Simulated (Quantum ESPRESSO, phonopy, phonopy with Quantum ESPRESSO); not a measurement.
# NaH (Fm-3m): phonons against volume, part 2 of 2

Which modes of NaH drive its thermal expansion?

Quantum ESPRESSO 7.5; DFT PBEsol, scalar-relativistic, plane waves, GBRV ultrasoft pseudopotentials.

So far. Step 17 (Self-consistent run, V/V0 1.03): The run ends at a pressure of -0.67 GPa. Step 18 (Zone-centre response): The Born charges sum to zero within 3.2e-4 e; the rest is removed before use. Acoustic frequencies in this log differ from zero by the error of the sum rule, which ph.x does not impose. This version of ph.x has a suspected fault in its gradient-corrected response, so the tensors carry some doubt.

**19. Forces on a displaced cell**

System of this step: NaH. Symmetry: Imm2, No. 44, orthorhombic system. Conventional cell: a = 6.847 Å, b = 9.683 Å, c = 6.847 Å, α = 90.00°, β = 90.00°, γ = 90.00°. Nearest to Na lie 6 H at 2.41 to 2.43 Å. Na has 6 H at 2.42 Å nearest. Nearest to Na lie 6 H at 2.42 Å. Nearest to H lie 6 Na at 2.42 Å. Farther neighbours are not listed.

The input, disp-00001.in:

```
&control
   calculation = 'scf'
   prefix = 'x'
   outdir = './tmp'
   pseudo_dir = './pseudo'
   tprnfor = .true.
   disk_io = 'none'
/
&system
   ibrav = 0
   nat = 16
   ntyp = 2
   ecutwfc = 45.0
   ecutrho = 270.0
   occupations = 'fixed'
   nbnd = 42
/
&electrons
   conv_thr = 1.0d-11
   mixing_beta = 0.7
   electron_maxstep = 100
/
ATOMIC_SPECIES
 Na     22.9898  Na.upf
 H       1.0080  H.upf
CELL_PARAMETERS angstrom
     0.000000000    4.841567826    4.841567826
     4.841567826    0.000000000    4.841567826
     4.841567826    4.841567826    0.000000000
ATOMIC_POSITIONS crystal
 Na     0.002920983   0.000000000   0.000000000
 Na     0.500000000   0.000000000   0.000000000
 Na     0.000000000   0.500000000   0.000000000
 Na     0.500000000   0.500000000   0.000000000
 Na     0.000000000   0.000000000   0.500000000
 Na     0.500000000   0.000000000   0.500000000
 Na     0.000000000   0.500000000   0.500000000
 Na     0.500000000   0.500000000   0.500000000
 H      0.250000000   0.250000000   0.250000000
 H      0.750000000   0.250000000   0.250000000
 H      0.250000000   0.750000000   0.250000000
 H      0.750000000   0.750000000   0.250000000
 H      0.250000000   0.250000000   0.750000000
 H      0.750000000   0.250000000   0.750000000
 H      0.250000000   0.750000000   0.750000000
 H      0.750000000   0.750000000   0.750000000
K_POINTS automatic
 3 3 3 0 0 0
```

Run with:

```bash
$ OMP_NUM_THREADS=1 mpirun -n 4 pw.x -nk 4 -in disp-00001.in > disp-00001.out
```

Run time: 25 s. Hardware: 4 MPI ranks of Intel Xeon at 2.70GHz, shared host; 99 s of CPU time.

**20. Phonons, V/V0 1.03**

This step: DFT PBEsol, scalar-relativistic, plane waves, GBRV ultrasoft pseudopotentials (phonopy with Quantum ESPRESSO 4.10.0 / 7.5).

Wall time 26 s (8 threads); 3.4 min of CPU time.

No mode is imaginary beyond numerical noise along the path. The highest zone-centre mode (no LO–TO term) moved by -5.6 % for a volume change of +3.0 %.

The time given is that of the 2 pw.x runs on displaced cells behind this step.

**21. Ground state at this cell, V/V0 0.97**

This step: DFT PBEsol, scalar-relativistic, plane waves, GBRV ultrasoft pseudopotentials (Quantum ESPRESSO 7.5).

System of this step: NaH. Symmetry: Fm-3m, No. 225, cubic system. Conventional cell: a = 4.746 Å, b = 4.746 Å, c = 4.746 Å, α = 90.00°, β = 90.00°, γ = 90.00°. Nearest to Na lie 6 H at 2.37 Å. Nearest to H lie 6 Na at 2.37 Å. Farther neighbours are not listed.

The input, scf.in:

```
&control
   calculation = 'scf'
   prefix = 'x'
   outdir = './tmp'
   pseudo_dir = './pseudo'
   tprnfor = .true.
   tstress = .true.
/
&system
   ibrav = 0
   nat = 2
   ntyp = 2
   ecutwfc = 45.0
   ecutrho = 270.0
   occupations = 'fixed'
   nbnd = 7
/
&electrons
   conv_thr = 1.0d-12
   mixing_beta = 0.7
   electron_maxstep = 100
/
ATOMIC_SPECIES
 Na     22.9898  Na.upf
 H       1.0080  H.upf
CELL_PARAMETERS angstrom
     0.000000000    2.372834935    2.372834935
     2.372834935    0.000000000    2.372834935
     2.372834935    2.372834935    0.000000000
ATOMIC_POSITIONS crystal
 Na     0.000000000   0.000000000   0.000000000
 H      0.500000000   0.500000000   0.500000000
K_POINTS automatic
 8 8 8 0 0 0
```

Run with:

```bash
$ OMP_NUM_THREADS=1 mpirun -n 8 pw.x -nk 8 -in scf.in > scf.out
```

Wall time 2.8 s (8 MPI ranks); 20 s of CPU time.

The run ends at a pressure of 0.78 GPa.

**22. Zone-centre response**

The input, ph.in:

```
phonons
&inputph
   prefix = 'x'
   outdir = './tmp'
   fildyn = 'x.dyn'
   tr2_ph = 1.0d-18
   epsil = .true.
/
0.000000000 0.000000000 0.000000000
```

scf.in is that of step 21.

Run with:

```bash
$ OMP_NUM_THREADS=1 mpirun -n 8 ph.x -nk 8 -in ph.in > ph.out
```

Elapsed: 22 s, on 8 MPI ranks; 2.9 min of CPU time.

ε∞:

```
3.27 0.00 0.00
0.00 3.27 0.00
0.00 0.00 3.27
```

The Born charges sum to zero within 3.4e-4 e; the rest is removed before use. Acoustic frequencies in this log differ from zero by the error of the sum rule, which ph.x does not impose. This version of ph.x has a suspected fault in its gradient-corrected response, so the tensors carry some doubt.

**23. Forces on a displaced cell**

System of this step: NaH. Symmetry: Imm2, No. 44, orthorhombic system. The conventional cell has a = 6.711 Å, b = 9.491 Å, c = 6.711 Å, α = 90.00°, β = 90.00°, γ = 90.00°. Na has 6 H at 2.36 to 2.39 Å nearest. Na has 6 H at 2.37 Å nearest. Nearest to Na lie 6 H at 2.37 Å. Nearest to H lie 6 Na at 2.37 Å. Farther neighbours are not listed.

Edit disp-00001.in of step 19 so:

```diff
@@ -26,7 +26,7 @@
 CELL_PARAMETERS angstrom
-     0.000000000    4.841567826    4.841567826
-     4.841567826    0.000000000    4.841567826
-     4.841567826    4.841567826    0.000000000
+     0.000000000    4.745669870    4.745669870
+     4.745669870    0.000000000    4.745669870
+     4.745669870    4.745669870    0.000000000
 ATOMIC_POSITIONS crystal
- Na     0.002920983   0.000000000   0.000000000
+ Na     0.002980008   0.000000000   0.000000000
  Na     0.500000000   0.000000000   0.000000000
```

Run with:

```bash
$ OMP_NUM_THREADS=1 mpirun -n 4 pw.x -nk 4 -in disp-00001.in > disp-00001.out
```

Elapsed: 26 s, on 4 MPI ranks.

**24. Lattice dynamics at this volume, V/V0 0.97**

This step: DFT PBEsol, scalar-relativistic, plane waves, GBRV ultrasoft pseudopotentials (phonopy with Quantum ESPRESSO 4.10.0 / 7.5).

It took 32 s on 8 threads.

Phonopy, LO-TO term from ph.x's tensors. Phonon branches along the path, in cm⁻¹:

```tsv
point	branch 1	branch 2	branch 3	branch 4	branch 5	branch 6
Γ	0	0	0	551	551	913
halfway	110	110	177	624	624	878
X	143	143	214	706	706	859
halfway	142	157	210	699	722	844
U	139	185	200	681	764	805
jump to K	139	185	200	681	764	805
halfway	111	127	186	592	636	883
Γ	0	0	0	551	551	913
halfway	97	97	172	583	583	906
L	131	131	246	614	614	897
halfway	138	161	223	652	700	846
W	162	186	186	714	772	772
halfway	153	158	207	710	723	831
X	143	143	214	706	706	859
```

No mode is imaginary beyond numerical noise along the path. The highest zone-centre mode (no LO–TO term) moved by +5.9 % for a volume change of -3.0 %.

The time given is that of the 2 pw.x runs on displaced cells behind this step.

**25. Ground state at this cell, V/V0 1.05**

This step: DFT PBEsol, scalar-relativistic, plane waves, GBRV ultrasoft pseudopotentials (Quantum ESPRESSO 7.5).

System of this step: NaH. The structure is cubic, space group Fm-3m (No. 225). The conventional cell has a = 4.873 Å, b = 4.873 Å, c = 4.873 Å, α = 90.00°, β = 90.00°, γ = 90.00°. Nearest to Na lie 6 H at 2.44 Å. Nearest to H lie 6 Na at 2.44 Å. Farther neighbours are not listed.

Edit scf.in of step 22 so:

```diff
@@ -26,5 +26,5 @@
 CELL_PARAMETERS angstrom
-     0.000000000    2.372834935    2.372834935
-     2.372834935    0.000000000    2.372834935
-     2.372834935    2.372834935    0.000000000
+     0.000000000    2.436352083    2.436352083
+     2.436352083    0.000000000    2.436352083
+     2.436352083    2.436352083    0.000000000
 ATOMIC_POSITIONS crystal
```

Run with:

```bash
$ OMP_NUM_THREADS=1 mpirun -n 8 pw.x -nk 8 -in scf.in > scf.out
```

Elapsed: 3.3 s, on 8 MPI ranks; 24 s of CPU time.

The run ends at a pressure of -1.07 GPa.

**26. Born charges and dielectric tensor**

ph.in is that of step 22.

scf.in is that of step 25.

Run with:

```bash
$ OMP_NUM_THREADS=1 mpirun -n 8 ph.x -nk 8 -in ph.in > ph.out
```

Wall time 27 s (8 MPI ranks).

ε∞:

```
3.25 0.00 0.00
0.00 3.25 0.00
0.00 0.00 3.25
```

The Born charges sum to zero within 3.3e-4 e; the rest is removed before use. Acoustic frequencies in this log differ from zero by the error of the sum rule, which ph.x does not impose. This version of ph.x has a suspected fault in its gradient-corrected response, so the tensors carry some doubt.

**27. A displaced supercell**

System of this step: NaH. Symmetry: Imm2, No. 44, orthorhombic system. Conventional cell: a = 6.891 Å, b = 9.745 Å, c = 6.891 Å, α = 90.00°, β = 90.00°, γ = 90.00°. Nearest to Na lie 6 H at 2.42 to 2.45 Å. Na has 6 H at 2.44 Å nearest. Nearest to Na lie 6 H at 2.44 Å. Nearest to H lie 6 Na at 2.44 Å. Farther neighbours are not listed.

Edit disp-00001.in of step 23 so:

```diff
@@ -26,7 +26,7 @@
 CELL_PARAMETERS angstrom
-     0.000000000    4.745669870    4.745669870
-     4.745669870    0.000000000    4.745669870
-     4.745669870    4.745669870    0.000000000
+     0.000000000    4.872704166    4.872704166
+     4.872704166    0.000000000    4.872704166
+     4.872704166    4.872704166    0.000000000
 ATOMIC_POSITIONS crystal
- Na     0.002980008   0.000000000   0.000000000
+ Na     0.002902318   0.000000000   0.000000000
  Na     0.500000000   0.000000000   0.000000000
```

Run with:

```bash
$ OMP_NUM_THREADS=1 mpirun -n 4 pw.x -nk 4 -in disp-00001.in > disp-00001.out
```

It took 30 s on 4 MPI ranks; 2 min of CPU time.

**28. Phonons, V/V0 1.05**

This step: DFT PBEsol, scalar-relativistic, plane waves, GBRV ultrasoft pseudopotentials (phonopy with Quantum ESPRESSO 4.10.0 / 7.5).

Run time: 33 s. Hardware: 8 threads.

No mode is imaginary beyond numerical noise along the path. The highest zone-centre mode (no LO–TO term) moved by -9.2 % for a volume change of +5.0 %.

The time given is that of the 2 pw.x runs on displaced cells behind this step.

**29. How the modes move with volume**

This step: DFT PBEsol, scalar-relativistic, plane waves, GBRV ultrasoft pseudopotentials (phonopy 4.10.0).

Numbers from this step:

* share of modes with a negative Grüneisen parameter: 0

Mean Grüneisen, by row:

```tsv
T (K)	heat-capacity-weighted mean	root mean square
50	1.152	1.209
100	1.152	1.195
200	1.176	1.215
300	1.186	1.224
500	1.185	1.222
800	1.181	1.218
```

The mean mode Grueneisen parameter by wavenumber:

```tsv
wavenumber (cm⁻¹)	mean mode Grueneisen parameter
15	1.2
45	0.818
74	0.956
104	1.2
134	1.2
164	1.1
193	1.16
223	0.938
253	0.842
283	-
312	-
342	-
372	-
402	-
431	-
461	-
491	-
520	1.86
550	1.73
580	1.57
610	1.46
640	1.35
669	1.26
699	1.17
729	1.09
758	1.01
788	0.942
818	0.881
848	0.827
877	0.788
```

Volume series, by row:

```tsv
V/V0	V (Å³/atom)	pressure (GPa)	E - E0 (meV/atom)	gap (eV)	zero-point energy (meV/atom)	lowest on the path (cm⁻¹)	highest at Gamma without the LO-TO term (cm⁻¹)
0.97	13.36	0.778	1.107	3.649	82.14	0	550.7
0.985	13.57	0.376	0.308	3.626	80.7	0	535.4
1	13.77	0.001	0	3.602	79.3	0	520.2
1.015	13.98	-0.347	0.169	3.579	77.93	0	505.5
1.03	14.19	-0.672	0.762	3.557	76.59	0	491.1
1.05	14.46	-1.07	2.179	3.528	74.86	0	472.2
```

The optical frequency at Gamma without the LO-TO term, mode 4 by V/V0:

```tsv
V/V0	optical frequency at Gamma without the LO-TO term, mode 4 (cm⁻¹)
0.9700	551
0.9850	535
1.0000	520
1.0150	506
1.0300	491
1.0500	472
```

Grüneisen at points, by row:

```tsv
point	branch	frequency (cm⁻¹)	mode Grüneisen parameter
Γ	4	520.2	1.91
Γ	6	891.9	0.76
X	1	139.6	0.82
X	3	205.1	1.38
X	4	679.6	1.25
X	6	836.6	0.85
U	1	134.7	1.18
U	2	179.4	1.04
U	3	192.8	1.21
U	4	654.2	1.31
U	5	739.8	1.06
U	6	781.6	0.96
K	1	134.7	1.18
K	2	179.4	1.04
K	3	192.8	1.21
K	4	654.2	1.31
K	5	739.8	1.06
K	6	781.6	0.96
L	1	124.6	1.57
L	3	239.5	0.84
L	4	586.4	1.54
L	6	875.9	0.79
W	1	155.8	1.29
W	2	180.1	1.1
W	4	688.5	1.19
W	5	747.8	1.04
```

**30. Free-energy fit**

Table of energy (each curve on its own zero) by volume; values in meV/atom:

```tsv
volume (Å³/atom)	static	F at 0 K	F at 300 K	F at 600 K
13.360	1.11	4.66	6.07	8.93
13.566	0.31	2.42	3.3	5.06
13.773	0	0.71	1.04	1.68
13.980	0.17	-0.48	-0.71	-1.19
14.186	0.76	-1.23	-2.03	-3.66
14.462	2.18	-1.55	-3.13	-6.29
```

**31. What came out**

| Item | Value |
| --- | --- |
| mean mode Grüneisen parameter at 300 K | 1.19 |

**Reading.** The free-energy minimum reaches the edge of the computed volumes already at low temperature, so no expansion is given. The heat-capacity-weighted Grüneisen parameter goes from 1.15 at 50 K to 1.18 at 800 K. Weighting γ by the density of states and each mode's heat capacity at 300 K, modes below 300 cm⁻¹ give about 66 % of the sum of γC that drives the expansion, those up to 600 cm⁻¹ 11 % and the rest 23 %. Among the labelled points γ is largest for branch 4 at Γ (520 cm⁻¹, 1.9) and smallest for branch 6 at Γ (892 cm⁻¹, 0.76). The supercell is small: only its own wavevectors are exact, and branches between them are interpolated and can be misplaced.

[Logs are printed without paths, hosts, clocks, repeated set-up lines and the standing remarks that a program may print on its own settings, such as how far it seeks lower states.]

[Hosts, paths, dates, database ids (printed as entryN), source tags and the programs' standing remarks are cut or masked in the printed files.]

[A step with changed settings may run another functional than the one named; its input shows which.]

[Of the runs on displaced cells, only some may be shown.]
